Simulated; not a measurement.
# Electron–phonon renormalisation of the gap of Bi2Se3 (Paraguanajuatite), part 2 of 4

Wanted: the zero-point renormalisation and temperature dependence of the gap of Bi2Se3 (Paraguanajuatite). The cell was relaxed beforehand at this level; its volume lies 0.7 % under that of the starting entry.

DFT PBEsol, scalar-relativistic, plane waves, PAW.

So far, gap on the ground-state mesh (eV): step 2 (tight relaxation) 0.122; step 3 (curvature at the band edges) 0.122.

**4. Phonons, q mesh 2×2×2**

The force constants come from the linear response of the density to a displacement.

The input, input.yaml:

```yaml
crystal:
  lattice:
    - [2.06510873, 1.1922910811, 9.53835432]
    - [-2.06510873, 1.1922910811, 9.53835432]
    - [0.0, -2.3845821623, 9.53835432]
  atoms:
    - { symbol: Bi, position: [0.4002414184, 0.4002414184, 0.4002414184] }
    - { symbol: Bi, position: [0.5997585816, 0.5997585816, 0.5997585816] }
    - { symbol: Se, position: [1.0, 0.0, 0.0] }
    - { symbol: Se, position: [0.2116489415, 0.2116489415, 0.2116489415] }
    - { symbol: Se, position: [0.7883510585, 0.7883510585, 0.7883510585] }
kpoints:
  mp_grid: { grid: [12, 12, 12] }
hamiltonian:
  xc: pbesol
scf:
  occupations: { method: fixed }
output:
  eigenvalues: true
phonons:
  method: dfpt
  qmesh: [2, 2, 2]
  temperatures: { t_max: 1000, t_step: 50 }
  qpath:
    path:
      - [[0.0, 0.0, 0.0], [0.5, 0.0, 0.0], [0.5, 0.17708328, -0.17708328]]
      - [[0.82291672, 0.5, 0.17708328], [0.5, 0.5, 0.5], [0.0, 0.0, 0.0], [0.33854164, 0.0, -0.33854164]]
      - [[0.66145836, 0.33854164, 0.0], [0.5, 0.5, 0.0], [0.66145836, 0.66145836, 0.17708328], [0.5, 0.5, 0.5]]
    npoints: 10
```

Run with:

```bash
$ dft run input.yaml --threads 16 --pin off --max-ram 61440MiB --backend cuda --events-out ev --progress --plain --runs-dir out
```

Numbers of over 12 decimals in the logs are rounded to 6 here.

Log:

```text
Warning: phonons: the dynamical matrix that this run interpolates holds no multipole term above the dipole-dipole one, and a site of this crystal is no centre of inversion, so its interpolated transverse optical and acoustic branches and sound speeds can stay off near Gamma, and the density of states and the thermodynamics with them. What a run solves at a wave vector of phonons.qpoints, Gamma apart, where the deck admits one, is free of this, and under fd what a larger phonons.supercell samples
[...]
Crystal: 5 atoms, lattice volume = 140.913 Å³
Basis set: ecut = 420 eV, 2731 PW (Γ), exchange–correlation on 144×144×144 points (8 copies of the dense FFT grid, shifted against one another)
Bands: 47, of which v1, the nominal top of the filled ones, is band 39 counted from 1 (38 counted from 0)
Symmetry: 12 space group operations
k-points: 189 of 1728
[...]
SCF iter   1: F=—  HF=-40758.521996 eV  |F-HF|=—  |Δ(HF+E_count)|=         —  Δρ=3.09e-3  dr2=3.56e-2  ethr=1.77e-3  ⟨swp⟩=4.9  Hψ=30264  notcnv=0  defer=1079
[...]
SCF iter   2: F=—  HF=-40758.514936 eV  |F-HF|=—  |Δ(HF+E_count)|=   7.06e-3  Δρ=1.20e-3  dr2=4.52e-3  ethr=4.57e-5  ⟨swp⟩=2.3  Hψ=11695  notcnv=0  defer=1126
[...]
SCF iter  12: F=-40758.514707 eV  HF=-40758.514707 eV  |F-HF|=7.28e-12  |Δ(HF+E_count)|=  7.28e-12  Δρ=3.33e-8  dr2=3.26e-12  ethr=1.00e-12  ⟨swp⟩=13.8  Hψ=55427  notcnv=0
SCF 1 converged in 12 iterations: F = -40758.514707 eV  dr2 = 3.26e-12
[...]
k-points: 476 of 1728 (irreducible under 2 space group operations, time reversal used)
[...]
SCF iter   2: F=-40758.514707 eV  HF=-40758.514707 eV  |F-HF|=2.18e-11  |Δ(HF+E_count)|=   8.77e-7  Δρ=8.91e-8  dr2=2.37e-11  ethr=1.00e-12  ⟨swp⟩=12.3  Hψ=133032  notcnv=0
SCF 2 converged in 2 iterations: F = -40758.514707 eV  dr2 = 2.37e-11
[...]
NSCF: frozen V_eff on 1 k-points
[...]
SCF 1 converged in 4 iterations: F = -40758.443604 eV  dr2 = 8.32e-8
[...]
SCF converged after 12 iterations
[...]
0.000000    25.028379     0.000000
        0.000000     0.000000    18.703791
  ε⁰ (static dielectric tensor): not given — the deck does not say what the cell's rigid motions are, and on a molecule in a box or a wire the rigid rotations would enter the sum over the modes at Γ. For a crystal or a slab, whose only rigid motions are the translations, set phonons.rigid_motions: translations.
  Born effective charges Z* (e; rows j = field, columns β = displacement):
    site 0:
         6.54928   -0.00000    0.00000
         0.00000    6.54928    0.00000
         0.00000    0.00000    2.72834
    site 1:
         6.54928    0.00000    0.00000
        -0.00000    6.54928    0.00000
         0.00000    0.00000    2.72834
    site 2:
        -4.92478   -0.00000    0.00000
         0.00000   -4.92478   -0.00000
         0.00000   -0.00000   -3.77674
    site 3:
        -4.08689    0.00000    0.00000
         0.00000   -4.08689   -0.00000
         0.00000   -0.00000   -0.83997
    site 4:
        -4.08689    0.00000   -0.00000
         0.00000   -4.08689   -0.00000
         0.00000   -0.00000   -0.83997
  Z* charge neutrality: 2.009e-2 e pre-enforcement
  solved inside a basis spanned on the 12×12×12 k-mesh, on 14×14×14 k-points transformed towards the longest dipole: ε∞ is read to err by 1.4e-1, Z* by 5.7e-2 e; Z* is corrected for what the basis lacks
  optical modes at Γ without the LO–TO term, one row a degenerate level:
      ω (cm⁻¹)  modes    IR ((D/Å)²/amu)
         41.66      2             0.0000
         70.29      1             0.0000
         84.44      2            50.2997
        132.99      2             2.3305
        136.88      2             0.0000
        143.41      1             4.9785
        164.63      1             1.2444
        175.66      1             0.0000
  optical modes at Γ + LO–TO along q̂ = [1.0000, 0.0000, 0.0000]:
      ω (cm⁻¹)  modes    IR ((D/Å)²/amu)
         41.66      2             0.0000
         70.29      1             0.0000
         84.44      1            25.1499
        128.62      1             2.3299
        132.99      1             1.1653
        136.88      2             0.0000
        143.41      1             4.9785
        155.53      1            23.9852
        164.63      1             1.2444
        175.66      1             0.0000
  optical modes at Γ + LO–TO along q̂ = [0.0000, 1.0000, 0.0000]:
      ω (cm⁻¹)  modes    IR ((D/Å)²/amu)
         41.66      2             0.0000
         70.29      1             0.0000
         84.44      1            25.1499
        128.62      1             2.3299
        132.99      1             1.1653
        136.88      2             0.0000
        143.41      1             4.9785
        155.53      1            23.9852
        164.63      1             1.2444
        175.66      1             0.0000
  optical modes at Γ + LO–TO along q̂ = [0.0000, 0.0000, 1.0000]:
      ω (cm⁻¹)  modes    IR ((D/Å)²/amu)
         41.66      2             0.0000
         70.29      1             0.0000
         84.44      2            50.2997
        132.99      2             2.3305
        136.88      2             0.0000
        153.88      1             2.4632
        170.37      1             3.7596
        175.66      1             0.0000
--- Phonons (arbitrary-q DFPT): 4 irreducible q on the 2×2×2 mesh ---
  q = [0.0000, 0.0000, 0.0000] (star 1, of the zone-centre solve; hermiticity 4.77e-10, symmetrization 2.81e-11): -0.00 -0.00 0.00 41.66 41.66 70.29 84.44 84.44 132.99 132.99 136.88 136.88 143.41 164.63 175.66
  q = [0.0000, 0.0000, -0.5000] (star 3, 9 solved perturbations in 3808 linear systems a pass and spin channel, the states on 476 of 1728 k-point pairs; hermiticity 2.43e-10, symmetrization 1.45e-12): 39.67 44.28 55.80 56.46 69.72 85.35 91.53 97.77 125.53 125.57 130.19 131.85 141.35 152.43 159.37
[...]
sum rule: each row above includes the acoustic sum rule's correction from the zone centre's row sums; it moved no ω² by more than (0.27 cm⁻¹)²
  mesh force constants: q→R imaginary residual 9.31e-18; ASR residual 2.068e-5 → 0.000e0 eV/Å²; symmetrization residual 6.217e-15 eV/Å²
  interpolated dispersion: 84 rows × 15 modes
  density of states and harmonic sums: on the 18×18×18 q-mesh, interpolated from the force constants of a 2×2×2 supercell (with the dipole–dipole term)
  largest difference from the sums on the solved wave vectors: F 5.26e-2 eV, S 8.49e-5 and C_V 3.22e-5 eV/K
  zero-point energy: 0.094249 eV/cell   skipped modes (ω ≤ 0): 3   left out of the sums: 3.43e-5 of the cell's modes: C_V's classical limit lies that fraction below 3 k_B per atom; for a crystal, a wire or a layer, F and S can be off by more, and a phonons.interpolated_qmesh denser along its periods is the remedy for the sampling
```

It took 98 s on 1 × NVIDIA GB200 with 16 threads of Arm Neoverse V2, shared host; peak memory 12 GiB.

The column dr2 measures how far the density is from self-consistency, as an energy; F and HF (Harris–Foulkes) agree once it is small.

Numbers from this step:

```
ε static absent                                         : rigid_motions_undeclared
lowest frequency on the path                            : 0 cm⁻¹
zero point energy                                       : 0.09425 eV/cell
point group                                             : -3m
unstable on mesh                                        : no
share of imaginary modes                                : 0
highest frequency on the path or at a solved wavevector : 177.9 cm⁻¹
mean frequency                                          : 101.4 cm⁻¹
mean sound speed                                        : 1.801 km/s
Debye temperature (second moment)                       : 203 K, from the second moment of the spectrum
logarithmic mean frequency                              : 91.3 cm⁻¹
```

LO-TO term included. The phonon branches at the labelled points (cm⁻¹):

```tsv
point	branch 1	branch 2	branch 3	branch 4	branch 12	branch 13	branch 14	branch 15
Γ	0	0	0	42	143	155	165	176
halfway	36	43	46	51	140	148	159	164
L	40	44	56	56	132	141	152	159
halfway	42	52	55	59	130	137	147	153
B1	46	47	60	60	130	131	145	146
jump to B	46	47	60	60	130	131	145	146
halfway	43	44	51	51	144	144	157	160
Z	17	17	25	40	137	154	174	178
halfway	13	13	17	41	136	154	172	177
Γ	0	0	0	42	137	154	170	176
halfway	39	48	50	52	138	148	155	158
X	46	47	60	60	130	131	145	146
jump to Q	46	47	60	60	130	131	145	146
halfway	43	52	55	58	133	137	148	154
F	41	46	55	55	134	142	153	160
halfway	41	46	55	55	134	142	153	160
P1	41	45	55	56	134	142	153	159
halfway	39	43	46	48	141	147	161	164
Z	17	17	25	40	137	154	174	178
```

The phonon density of states has structure finer than the step of the table below, so its rows give means over 10 cm⁻¹, whole bins alone (the curve runs from 1 to 179 cm⁻¹). Peaks (cm⁻¹: height): 45.0: 0.217, 85.0: 0.182, 107.0: 0.159, 117.0: 0.168, 131.0: 0.295, 141.0: 0.181, 153.0: 0.151.

Tetrahedra on 18 18 18, mean over bins of 2 cm⁻¹. The phonon density of states by wavenumber; means over each step:

```tsv
wavenumber (cm⁻¹)	phonon density of states (1/cm⁻¹/cell)
10	0.00209
20	0.00992
30	0.0215
40	0.116
50	0.191
60	0.0954
70	0.0849
80	0.0454
90	0.0405
100	0.0661
110	0.0949
120	0.139
130	0.236
140	0.127
150	0.117
160	0.0890
170	0.0230
```

**5. The crystal at rest, 40 atoms**

The undisplaced cell with the same mesh and settings, so that errors cancel in the differences.

System of this step: Bi2Se3 (Paraguanajuatite). The structure is trigonal, space group R-3m (No. 166). Conventional cell: a = 4.130 Å, b = 4.130 Å, c = 28.615 Å, α = 90.00°, β = 90.00°, γ = 120.00°. Bi has 6 Se at 2.85 to 3.06 Å nearest. Nearest to Se lie 6 Bi at 3.06 Å. Se has 3 Bi at 2.85 Å nearest. Farther neighbours and most contacts between anions are not listed.

The input, input.yaml:

```yaml
crystal:
  lattice:
    - [4.1302174599, 2.3845821623, 19.07670864]
    - [-4.1302174599, 2.3845821623, 19.07670864]
    - [0.0, -4.7691643246, 19.07670864]
  atoms:
    - { symbol: Bi, position: [0.2001207092, 0.2001207092, 0.2001207092] }
    - { symbol: Bi, position: [0.7001207092, 0.2001207092, 0.2001207092] }
    - { symbol: Bi, position: [0.2001207092, 0.7001207092, 0.2001207092] }
    - { symbol: Bi, position: [0.7001207092, 0.7001207092, 0.2001207092] }
    - { symbol: Bi, position: [0.2001207092, 0.2001207092, 0.7001207092] }
    - { symbol: Bi, position: [0.7001207092, 0.2001207092, 0.7001207092] }
    - { symbol: Bi, position: [0.2001207092, 0.7001207092, 0.7001207092] }
    - { symbol: Bi, position: [0.7001207092, 0.7001207092, 0.7001207092] }
    - { symbol: Bi, position: [0.2998792908, 0.2998792908, 0.2998792908] }
    - { symbol: Bi, position: [0.7998792908, 0.2998792908, 0.2998792908] }
    - { symbol: Bi, position: [0.2998792908, 0.7998792908, 0.2998792908] }
    - { symbol: Bi, position: [0.7998792908, 0.7998792908, 0.2998792908] }
    - { symbol: Bi, position: [0.2998792908, 0.2998792908, 0.7998792908] }
    - { symbol: Bi, position: [0.7998792908, 0.2998792908, 0.7998792908] }
    - { symbol: Bi, position: [0.2998792908, 0.7998792908, 0.7998792908] }
    - { symbol: Bi, position: [0.7998792908, 0.7998792908, 0.7998792908] }
    - { symbol: Se, position: [0.5, 0.0, 0.0] }
    - { symbol: Se, position: [0.0, 0.0, 0.0] }
    - { symbol: Se, position: [0.5, 0.5, 0.0] }
    - { symbol: Se, position: [0.0, 0.5, 0.0] }
    - { symbol: Se, position: [0.5, 0.0, 0.5] }
    - { symbol: Se, position: [0.0, 0.0, 0.5] }
    - { symbol: Se, position: [0.5, 0.5, 0.5] }
    - { symbol: Se, position: [0.0, 0.5, 0.5] }
    - { symbol: Se, position: [0.1058244708, 0.1058244708, 0.1058244708] }
    - { symbol: Se, position: [0.6058244708, 0.1058244708, 0.1058244708] }
    - { symbol: Se, position: [0.1058244708, 0.6058244708, 0.1058244708] }
    - { symbol: Se, position: [0.6058244708, 0.6058244708, 0.1058244708] }
    - { symbol: Se, position: [0.1058244708, 0.1058244708, 0.6058244708] }
    - { symbol: Se, position: [0.6058244708, 0.1058244708, 0.6058244708] }
    - { symbol: Se, position: [0.1058244708, 0.6058244708, 0.6058244708] }
    - { symbol: Se, position: [0.6058244708, 0.6058244708, 0.6058244708] }
    - { symbol: Se, position: [0.3941755292, 0.3941755292, 0.3941755292] }
    - { symbol: Se, position: [0.8941755292, 0.3941755292, 0.3941755292] }
    - { symbol: Se, position: [0.3941755292, 0.8941755292, 0.3941755292] }
    - { symbol: Se, position: [0.8941755292, 0.8941755292, 0.3941755292] }
    - { symbol: Se, position: [0.3941755292, 0.3941755292, 0.8941755292] }
    - { symbol: Se, position: [0.8941755292, 0.3941755292, 0.8941755292] }
    - { symbol: Se, position: [0.3941755292, 0.8941755292, 0.8941755292] }
    - { symbol: Se, position: [0.8941755292, 0.8941755292, 0.8941755292] }
kpoints:
  mp_grid: { grid: [3, 3, 3] }
hamiltonian:
  xc: pbesol
scf:
  occupations: { method: gaussian, width: 0.01 }
  n_extra_bands: 10
output:
  stress: true
  eigenvalues: true
  eigenstates: { kpoints: [[0.0, 0.0, 0.0], [0.0, 0.0, 0.0]] }
```

Log:

```text
[...]
Crystal: 40 atoms, lattice volume = 1127.301 Å³
Basis set: ecut = 420 eV, 21963 PW (Γ), FFT grids on a1−a3, a2−a3, a3
Bands: 322, of which v1, the nominal top of the filled ones, is band 312 counted from 1 (311 counted from 0)
Symmetry: 96 space group operations
[...]
k-points: 6 of 27
[...]
SCF iter   1: F=—  HF=-326068.217182 eV  |F-HF|=—  |Δ(HF+E_count)|=         —  Δρ=3.15e-3  dr2=3.20e-1  ethr=1.77e-3  ⟨swp⟩=6.0  Hψ=7764  notcnv=0
[...]
SCF iter   8: F=-326068.143638 eV  HF=-326068.143638 eV  |F-HF|=8.71e-8  |Δ(HF+E_count)|=   6.32e-8  Δρ=2.55e-6  dr2=8.12e-8  ethr=1.60e-11  ⟨swp⟩=8.5  Hψ=10743  notcnv=0
SCF 1 converged in 8 iterations: F = -326068.143638 eV  dr2 = 8.12e-8
[...]
SCF converged after 8 iterations
[...]
```

Elapsed: 3.9 s, on 1 × NVIDIA GB200 with 16 threads; peak memory 1.6 GiB; 5.9 s of CPU time.

This step gave:

```
free energy     : -326068.1436 eV
pressure        : -0.03675 GPa
energy per atom : -8151.7036 eV
```

From the run's Fermi level; bands 1 to 312 are filled. Levels at the listed points:

```tsv
k1	k2	k3	band 310 (eV)	band 311 (eV)	band 312 (eV)	band 313 (eV)	band 314 (eV)	band 315 (eV)
0	0	0	-0.6409	-0.5906	-0.065	0.065	0.5507	0.7014
0	0	0	-0.6409	-0.5906	-0.065	0.065	0.5507	0.7014
```

The run ends at a pressure of -0.04 GPa.

**6. Thermal line, sign 1**

All modes are displaced at once by their r.m.s. amplitudes at 0 K with random signs.

The input, input.yaml:

```yaml
crystal:
  lattice:
    - [4.1302174599, 2.3845821623, 19.07670864]
    - [-4.1302174599, 2.3845821623, 19.07670864]
    - [0.0, -4.7691643246, 19.07670864]
  atoms:
    - { symbol: Bi, position: [0.1998278168, 0.2002629931, 0.1969659005] }
    - { symbol: Bi, position: [0.6953004049, 0.1993668823, 0.2049640625] }
    - { symbol: Bi, position: [0.1950372661, 0.7095983867, 0.196811198] }
    - { symbol: Bi, position: [0.7076490896, 0.6972069081, 0.1981707264] }
    - { symbol: Bi, position: [0.1961672189, 0.201696343, 0.7035956109] }
    - { symbol: Bi, position: [0.7023752525, 0.1969154214, 0.7025834012] }
    - { symbol: Bi, position: [0.1956529176, 0.7037823522, 0.698464216] }
    - { symbol: Bi, position: [0.6972263569, 0.7086353224, 0.6966366079] }
    - { symbol: Bi, position: [0.3061226835, 0.2977234781, 0.2960768063] }
    - { symbol: Bi, position: [0.8037683898, 0.2944469211, 0.3019656553] }
    - { symbol: Bi, position: [0.3031931946, 0.7939933204, 0.3010903399] }
    - { symbol: Bi, position: [0.8055601642, 0.7982688469, 0.2988014576] }
    - { symbol: Bi, position: [0.306614315, 0.2970613376, 0.7964819437] }
    - { symbol: Bi, position: [0.8008036486, 0.3089583737, 0.7879826823] }
    - { symbol: Bi, position: [0.2911636124, 0.8032466751, 0.8040956986] }
    - { symbol: Bi, position: [0.8029812386, 0.7938608359, 0.8016187047] }
    - { symbol: Se, position: [0.4999933455, 0.007343239, -0.0041505784] }
    - { symbol: Se, position: [-0.0124744453, 0.0004529352, 0.0126184203] }
    - { symbol: Se, position: [0.51277999, 0.5024761884, -0.0129683259] }
    - { symbol: Se, position: [-0.0078249698, 0.4991176004, 0.0047557686] }
    - { symbol: Se, position: [0.4927536024, 0.0067129071, 0.5011090273] }
    - { symbol: Se, position: [-0.005818505, -0.0024007099, 0.5063772323] }
    - { symbol: Se, position: [0.5002386164, 0.4983651066, 0.5053352972] }
    - { symbol: Se, position: [-0.0027545262, 0.5020763125, 0.5014784244] }
    - { symbol: Se, position: [0.1047121696, 0.094799057, 0.1174495054] }
    - { symbol: Se, position: [0.6082153662, 0.1139607071, 0.0953300037] }
    - { symbol: Se, position: [0.108277764, 0.5993339063, 0.1113152777] }
    - { symbol: Se, position: [0.6014878117, 0.5925090086, 0.1216299397] }
    - { symbol: Se, position: [0.1046709802, 0.1053807268, 0.6053672835] }
    - { symbol: Se, position: [0.6043340278, 0.099891651, 0.6144958686] }
    - { symbol: Se, position: [0.1121111747, 0.6014057771, 0.5985243795] }
    - { symbol: Se, position: [0.5980879238, 0.612327302, 0.6040354312] }
    - { symbol: Se, position: [0.4021167138, 0.3848434554, 0.400776036] }
    - { symbol: Se, position: [0.9027778917, 0.3792114643, 0.3991455685] }
    - { symbol: Se, position: [0.3906984409, 0.8972910571, 0.3914508896] }
    - { symbol: Se, position: [0.8977344546, 0.9004289355, 0.3886403842] }
    - { symbol: Se, position: [0.3809409408, 0.3963170258, 0.9009960776] }
    - { symbol: Se, position: [0.8963423391, 0.3925932963, 0.892486899] }
    - { symbol: Se, position: [0.3921363049, 0.90179457, 0.8893654509] }
    - { symbol: Se, position: [0.8934721356, 0.9004724517, 0.8906766901] }
kpoints:
  mp_grid: { grid: [3, 3, 3] }
hamiltonian:
  xc: pbesol
scf:
  occupations: { method: gaussian, width: 0.01 }
  n_extra_bands: 10
output:
  stress: true
  eigenvalues: true
  eigenstates: { kpoints: [[0.0, 0.0, 0.0], [0.0, 0.0, 0.0]] }
```

Log:

```text
[...]
Crystal: 40 atoms, lattice volume = 1127.301 Å³
Basis set: ecut = 420 eV, 21963 PW (Γ), FFT grids on a1−a3, a2−a3, a3
Bands: 322, of which v1, the nominal top of the filled ones, is band 312 counted from 1 (311 counted from 0)
Symmetry: 1 space group operations
[...]
k-points: 14 of 27 (time reversal used)
[...]
SCF iter   1: F=—  HF=-326067.867656 eV  |F-HF|=—  |Δ(HF+E_count)|=         —  Δρ=3.15e-3  dr2=3.28e-1  ethr=1.77e-3  ⟨swp⟩=5.9  Hψ=17790  notcnv=0
[...]
SCF iter   6: F=—  HF=-326067.790613 eV  |F-HF|=—  |Δ(HF+E_count)|=   2.93e-3  Δρ=5.56e-5  dr2=6.03e-5  ethr=8.57e-8  ⟨swp⟩=2.0  Hψ=5278  notcnv=0  defer=58
[...]
SCF iter   8: F=—  HF=-326067.791978 eV  |F-HF|=—  |Δ(HF+E_count)|=   6.31e-6  Δρ=9.75e-6  dr2=7.14e-6  ethr=1.19e-9  ⟨swp⟩=2.0  Hψ=8750  notcnv=0  defer=58
[...]
SCF iter  10: F=-326067.791978 eV  HF=-326067.791978 eV  |F-HF|=2.97e-9  |Δ(HF+E_count)|=   1.11e-7  Δρ=1.29e-6  dr2=3.56e-8  ethr=1.60e-11  ⟨swp⟩=8.4  Hψ=24995  notcnv=0
SCF 1 converged in 10 iterations: F = -326067.791978 eV  dr2 = 3.56e-8
[...]
SCF converged after 10 iterations
[...]
```

It took 5.6 s on 1 × NVIDIA GB200 with 16 threads; peak memory 1.8 GiB; 25 s of CPU time.

This step gave:

- free energy: -326067.7920 eV
- pressure: -0.1310 GPa
- energy per atom: -8151.6948 eV

From the run's Fermi level; bands 1 to 312 are filled. Levels at the listed points:

```tsv
k1	k2	k3	band 310 (eV)	band 311 (eV)	band 312 (eV)	band 313 (eV)	band 314 (eV)	band 315 (eV)
0	0	0	-0.603	-0.6002	-0.0644	0.0644	0.5794	0.6548
0	0	0	-0.603	-0.6002	-0.0644	0.0644	0.5794	0.6548
```

The run ends at a pressure of -0.13 GPa.

[end of part 2 of 4]

[Launcher and loader lines and one remark on files are left out of these logs.]

[Logs are printed without paths, hosts, clocks, repeated set-up lines and the standing remarks that a program may print on its own settings, such as how far it seeks lower states.]

[Hosts, paths, dates, database ids (printed as entryN), source tags and the programs' standing remarks are cut or masked in the printed files.]
